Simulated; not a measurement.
# Ag_Zn in ZnO (P6_3mc), charge +1, part 2 of 2

Aim: the structure, spin and electronic states of Ag_Zn in ZnO (P6_3mc) with charge +1. The model is a cell of 72 host atoms with 1 Zn taken out and 1 Ag put in.

Plane-wave PAW DFT, r2SCAN; relaxation and single points of a defect supercell at fixed charge in a uniform background.

So far: Set-up; Geometry, r2SCAN.

## Step 3: Single point

Level of this step: plane-wave PAW DFT, r2SCAN; single point of a charged defect supercell on the structure relaxed with r2SCAN; PAW set soft_1.

Defect states can disperse in a cell of this size, so the energy is taken again at a 2×2×2 shifted mesh, on the relaxed structure. This run also reports how far each state near the gap is spread.

The sampling is now a 2×2×2 shifted mesh.

Contents of qp1.point/input.yaml:

```yaml
crystal:
  checkpoint: "../qp1.relax_smeared.run"
  host: checkpoint
total_charge: 1
basis:
  ecutwfc: 500
  xc_grid: 2
hamiltonian:
  xc: r2scan
  pseudopotentials: { kind: paw, paw: { folder: soft_1 } }
kpoints:
  mp_grid: { grid: [2, 2, 2], shift: [0.5, 0.5, 0.5] }
scf:
  occupations: { method: fermi_dirac, width: 0.01 }
  max_iter: 100
output:
  forces: true
  eigenvalues: true
  charged_corrections:
    epsilon: [5.3, 5.3, 5.34]
    static_epsilon: [10.07, 10.07, 10.93]
    defect_position: [0.444444, 0.555556, 0.500209]
  eigenstates: { localisation: true }
  populations: true
  band_densities: [{ bands: [v1, v1] }, { bands: [c1, c1] }]
  write_density: true
  write_potential: true
  volumetric_format: npy
  elf: true
checkpoint:
  read: "../qp1.relax_smeared.run"
  write: "../qp1.point.run"
  compress: false
  write_wavefunctions: false
  write_every: 100000
```

On the command line:

```bash
> dft run input.yaml --threads 8 --pin off --max-ram 15073MiB --backend cpu --events-out ev --progress --plain --runs-dir out
```

Numbers of over 12 decimals in the logs are rounded to 6 here.

The log of the run:

```text
[...]
crystal.checkpoint: the structure is that of <dir>, a `relax` run, at its step 13: its result, under r2scan at a charge of 1 e; 72 atoms read, 0 with a starting moment; crystal.structure_sha256 for this input is
[...]
Crystal: 72 atoms, lattice volume = 850.248 Å³
Basis set: ecut = 500 eV, 21561 PW (Γ), exchange–correlation on 144×144×160 points (8 copies of the dense FFT grid, shifted against one another)
Bands: 399, of which v1, the nominal top of the filled ones, is band 327 counted from 1 (326 counted from 0)
Symmetry: 1 space group operations
[...]
k-points: 4 of 8 (time reversal used)
[...]
Stability of the state it starts from, as read at its close in the unpolarized treatment: not read negative (Ritz values of 1 − χ₀K, real part plus size of imaginary part, from 1.0 to 1.1, by its mixing steps under no symmetry)
[...]
SCF iter  18: F=-144498.583530 eV  HF=-144498.583530 eV  |F-HF|=8.50e-8  |Δ(HF+E_count)|=   1.36e-8  Δρ=3.07e-6  dr2=9.67e-8  dr2_τ=1.57e-9  ethr=1.53e-11  ⟨swp⟩=7.0  Hψ=8783  notcnv=0
SCF 1 converged in 18 iterations: F = -144498.583530 eV  dr2 = 9.67e-8
[...]
SCF converged after 18 iterations
Free energy (F): -144498.583530 eV
[...]
Internal energy: -144498.574419 eV  (E = F + TS)
E sigma→0 (E₀):  -144498.578975 eV
Entropy (-TS):   -0.009110 eV (-0.127 meV/atom)
Fermi energy:    7.025020 eV
[...]
--- Forces (eV/Å), atoms counted from 1 ---
  atom   1  Zn     0.03792493     0.00374333     0.02446720
  atom   2  Zn     0.01905317     0.00150243     0.00856929
  [... 6 atoms left out ...]
  atom   9  Zn     0.03461790     0.00052719     0.03356300
  [... 1 atom left out ...]
  atom  11  O     -0.04524107    -0.01945577    -0.04697756
  [... 2 atoms left out ...]
  atom  14  Zn     0.00777889    -0.00299024    -0.03598874
  [... 20 atoms left out ...]
  atom  35  O      0.17899369    -0.08623513    -0.03498115
  [... 1 atom left out ...]
  atom  37  Zn    -0.04392805     0.02304201    -0.04968620
  atom  38  Ag    -0.12250786     0.06723595    -0.07843220
  [... 1 atom left out ...]
  atom  40  O      0.00438687    -0.00267333     0.20708649
  atom  41  Zn    -0.00018254    -0.01296374     0.03611514
  [... 1 atom left out ...]
  atom  43  O     -0.00386902     0.02075917    -0.02792371
  [... 2 atoms left out ...]
  atom  46  Zn    -0.00016478     0.02680741    -0.03529730
  [... 26 atoms left out ...]
  max |Σ_I F_I| component: 1.28e-2 eV/Å
[...]
F Makov-Payne    = n/a  (the rows are of the electrons' constant alone; dft place-levels tells what screens the charge)
[...]
--- Band table (eV) ---
[...]
[... further k-points left out ...]
--- Löwdin populations: 72 sites ---
  site symbol       q [e]
     0     Zn     10.5098
     1     Zn     10.5098
  [... 6 atoms left out ...]
     8     Zn     10.4988
  [... 1 atom left out ...]
    10      O      7.2016
  [... 2 atoms left out ...]
    13     Zn     10.4985
  [... 20 atoms left out ...]
    34      O      7.1627
  [... 1 atom left out ...]
    36     Zn     10.5094
    37     Ag     18.0596
  [... 1 atom left out ...]
    39      O      7.1711
    40     Zn     10.4983
  [... 1 atom left out ...]
    42      O      7.2018
  [... 2 atoms left out ...]
    45     Zn     10.4976
  [... 26 atoms left out ...]
  spilling = 0.008901 (of n_electrons = 654.000000)
--- Band densities, each state counted as filled ---
  window                                       electrons  max residual (eV)  cut levels
  bands: [v1, v1]                               2.000000             6.1e-9           0
  bands: [c1, c1]                               2.000000             3.0e-7           0
```

The job ended after 2.9 min (8 threads of Arm Neoverse V1, shared host; peak memory 7.7 GiB; 23 min of CPU time).

Under r2SCAN at a 2×2×2 shifted mesh the largest force component on this structure is 0.21 eV/Å, so it isn't at rest in these settings.

From eigenstates.tsv, first k-point; energies on the run's zero. The participation number counts the atoms that a state is spread over, of 72; bands count from 0.

| spin | band | energy (eV) | occupation | participation | largest share on | share |
| --- | --- | --- | --- | --- | --- | --- |
| both | 321 | 6.624 | 2.00 | 53.9 | O39 | 0.03 |
| both | 322 | 6.628 | 2.00 | 54.8 | O19 | 0.04 |
| both | 323 | 6.697 | 2.00 | 53.9 | Ag38 | 0.04 |
| both | 324 | 6.746 | 2.00 | 27.2 | Ag38 | 0.11 |
| both | 325 | 6.800 | 2.00 | 51.7 | O11 | 0.05 |
| both | 326 | 6.879 | 2.00 | 46.9 | Ag38 | 0.07 |
| both | 327 | 7.084 | 0.01 | 9.4 | Ag38 | 0.25 |
| both | 328 | 9.700 | 0.00 | 70.8 | Ag38 | 0.02 |
| both | 329 | 10.536 | 0.00 | 57.0 | Zn37 | 0.03 |
| both | 330 | 10.638 | 0.00 | 59.4 | O56 | 0.02 |
| both | 331 | 10.871 | 0.00 | 70.1 | Ag38 | 0.02 |

Valence electrons by atom (Löwdin), nearest atoms first, with the excess over far atoms of the same element, which can also hold differences between inequivalent host sites (the log counts sites from 0):

| atom | distance from the centre (Å) | electrons | excess |
| --- | --- | --- | --- |
| Ag38 | 0.40 | 18.060 | - |
| O11 | 2.03 | 7.202 | -0.100 |
| O43 | 2.03 | 7.202 | -0.100 |
| O40 | 2.25 | 7.171 | -0.130 |
| O35 | 2.26 | 7.163 | -0.139 |
| Zn9 | 3.18 | 10.499 | -0.012 |
| Zn41 | 3.18 | 10.498 | -0.013 |
| Zn46 | 3.19 | 10.498 | -0.013 |

Valence density in the ac plane at fractional y = 0.556, through the centre, with atoms of Zn and O and Ag within 0.45 Å of it. It is the smooth field of the valence electrons, not physical close to the nuclei.

Ten steps, logarithmic in the rise over the least value, from '_' (0 e/Å³) to '@' (28 e/Å³), each cell a mean:
```
..--##%%++::........==%%%%++::........--##%%**::......
....::::::............----::............----::........
________________________________..________________..__
______________________________________________________
____________________........____..____________________
..::----::..........--++++--............::--::........
..==****==::......::++****==::......::==++**==::......
..==****++::______..==++++--..______::==****++::..____
..::====--..________..::--::..______..--==++--..______
__..::::..__________..--====--..______..::::..________
__::==**==..________::**##%%**--______::==++--..______
..--%%@@##::..______--**%%%%##--..__..--%%@@##--..____
..--##%%**::......__..==****++::......--##@@**::......
....::--::........____..::::............----::........
__________________________________________________..__
______________________________________________________
______________________________________________________
....----::............::--::............::--::........
..--++**++::........--++**++::........--++**++::......
..--****++::..____..--**##++--..____..--**##++--..____
__::====--..________::==++--..______..::==++==::______
__..::::..__________..::::..__________..::::::..______
__::++++--..________::==++--..________::==++--..______
..==@@@@**::..____..==@@@@**::..____..==%%@@**::..____
```
Columns run along a (9.7 Å), rows up along c (10.4 Å). Atoms in or near the plane, at fractional coordinates: Zn at (0.11, 0.00), O at (0.11, 0.19), Zn at (0.11, 0.50), O at (0.11, 0.69), Zn at (0.44, 0.00), O at (0.45, 0.19), Ag at (0.46, 0.52), O at (0.44, 0.72), Zn at (0.78, 0.00), O at (0.78, 0.19), Zn at (0.78, 0.50), O at (0.77, 0.69).

Electrostatic potential energy in the ac plane at fractional y = 0.556, through the centre, with atoms of Zn and O and Ag within 0.45 Å of it. With pseudopotentials it is smooth inside the atoms' cores, unlike the true potential.

Ten even steps from '0' (-48 eV) to '9' (12 eV), each cell a mean:
```
840027999830027999840016999
986579999975469999975468999
999999999999999999999999999
999999999999999999999999999
999999999999999989999999999
998899888974589878998899878
973359989942259888973369888
962249999963479999962249999
986589999998889999985579999
998889999997556899998889999
963237999974555799973247999
840005999974665699840005999
851016999985555899840015999
986568999998778999985468999
999999999999999999999999999
999999999999999999999999999
999999999999999999999999999
998789888998899988999899888
973248988984358988984358988
973148999972148999973138999
996579999996579999996469999
998789999998899999998889999
852248999963258999963248999
820016999830016999830016999
```
Columns run along a (9.7 Å; values clipped at the 3rd and 97th percentile), rows up along c (10.4 Å). Atoms in or near the plane, at fractional coordinates: Zn at (0.11, 0.00), O at (0.11, 0.19), Zn at (0.11, 0.50), O at (0.11, 0.69), Zn at (0.44, 0.00), O at (0.45, 0.19), Ag at (0.46, 0.52), O at (0.44, 0.72), Zn at (0.78, 0.00), O at (0.78, 0.19), Zn at (0.78, 0.50), O at (0.77, 0.69).

ELF in the ac plane at fractional y = 0.556, through the centre, with atoms of Zn and O and Ag within 0.45 Å of it. It is the smooth field of the valence electrons, not physical close to the nuclei.

Ten even steps from '_' (0.00) to '@' (0.80), each cell a mean:
```
....______..==**++..________..--**++::..______..--**++
::..........++**++::..........++##**::..........==##**
::..........--==--..__........--====::..........--++==
____________......____....____........__________......
....----::..........++****==............::::..........
::**%%@@##--......==@@@@@@%%==......::**%%%%##--......
==@@%%%%@@**......**@@**##@@**......==@@%%%%@@**......
**@@##**@@##::....**@@%%@@%%++......**@@##**@@##::....
++%%@@@@@@**..____--++**++--....__..++%%@@@@@@**::__..
..::----::..______....::--==--::..__..--====--::______
....____......____..--++####++==..__....____........__
....______....::....--**%%%%**==........______....--::
::..______..--++==..::==****==::..::....______..--**++
--..........==**++::..::----::..--++::..........==****
::..........--==--..____......::====--..........--====
____________......______________......__________......
....----::............----::........__..::::::........
..**%%@@%%==........++%%%%##==........++%%%%##--......
--@@%%##@@##::....--@@@@%%@@##::....--%%@@%%@@##::....
++@@%%**@@%%--....++@@##++@@%%--....==@@%%++@@%%--....
--##@@@@@@**::__..==%%@@@@@@**::__..--##@@@@@@##--____
..::------::______..::--==--::..____..::======::..____
....____..............____........__....____......____
..________..::--::..________..::--::....______....--::
```
Columns run along a (9.7 Å), rows up along c (10.4 Å). Atoms in or near the plane, at fractional coordinates: Zn at (0.11, 0.00), O at (0.11, 0.19), Zn at (0.11, 0.50), O at (0.11, 0.69), Zn at (0.44, 0.00), O at (0.45, 0.19), Ag at (0.46, 0.52), O at (0.44, 0.72), Zn at (0.78, 0.00), O at (0.78, 0.19), Zn at (0.78, 0.50), O at (0.77, 0.69).

From the caveats of place-levels on the r2SCAN run of this state at a 2×2×2 shifted mesh, each cut to its opening words:

- charge +1: it parts from the run at its places by a charge that spreads by about 2.3 Å along one vector (1.5 Å or more is wide), by its potential at epsilon [5.3, 5.3, [...]
- charge +1: its displacements don't fall off away from the defect: farther atoms stand 0.027 Å off the host's places

## Step 4: Summary of results

- charge: +1
- total moment: none, the run has no spin polarisation
- energy over the lowest state of this charge, uncorrected: 0.14 eV
- energy gained in the first finished relaxation of this state as set up: 2.21 eV, from the randomly displaced start
- largest displacement from the ideal sites: 0.40 Å
- neighbours of Ag38: O 2.07, O 2.07, O 2.27, O 2.27, Zn 2.85, Zn 3.01, Zn 3.02 Å
- move of Ag38 off its site: 0.40 Å
- states at the filling edge: filled in part

At charge +1 the cell relaxes by 2.21 eV from its start (a figure that depends in part on that start) in its first finished relaxation; after the last one (r2SCAN) atoms stand up to 0.40 Å from the ideal sites. place-levels (r2SCAN) holds charge +1 at 2 μB (lowest) and 0 μB (0.11 eV over the lowest), and puts (+1/0) at -0.02 eV (with band filling) above the valence top, with a gap of 1.23 eV. Another run of this charge, with another spin or start, lies 0.14 eV lower under r2SCAN at a 2×2×2 shifted mesh, a margin that sampling or further relaxation can turn. The energy fell by 2.214 eV from the randomly displaced start; against the sites as typed, Ag38 ends farthest off, by 0.40 Å, once the mean shift is taken out. Under r2SCAN at a 2×2×2 shifted mesh, some levels at the filling edge are filled in part, under a smearing of 0.01 eV. Fixed occupations did not converge here, and a width of 0.01 eV did. Limits: r2SCAN makes the gap too small and tends to spread out bound carriers; spin–orbit coupling, which can matter with heavy atoms, is left out; force components of up to 0.21 eV/Å remain in a run at the final settings.

[Logs are printed without paths, hosts, clocks, repeated set-up lines and the standing remarks that a program may print on its own settings, such as how far it seeks lower states.]

[Hosts, paths, dates, database ids (printed as entryN), source tags and the programs' standing remarks are cut or masked in the printed files.]

[A defect's name tells the site on which it was built; relaxed atoms can leave that site.]

[For some hosts the program warned that the k-mesh of the response run may be too coarse for force constants and the static dielectric constant; such warnings are not shown here.]
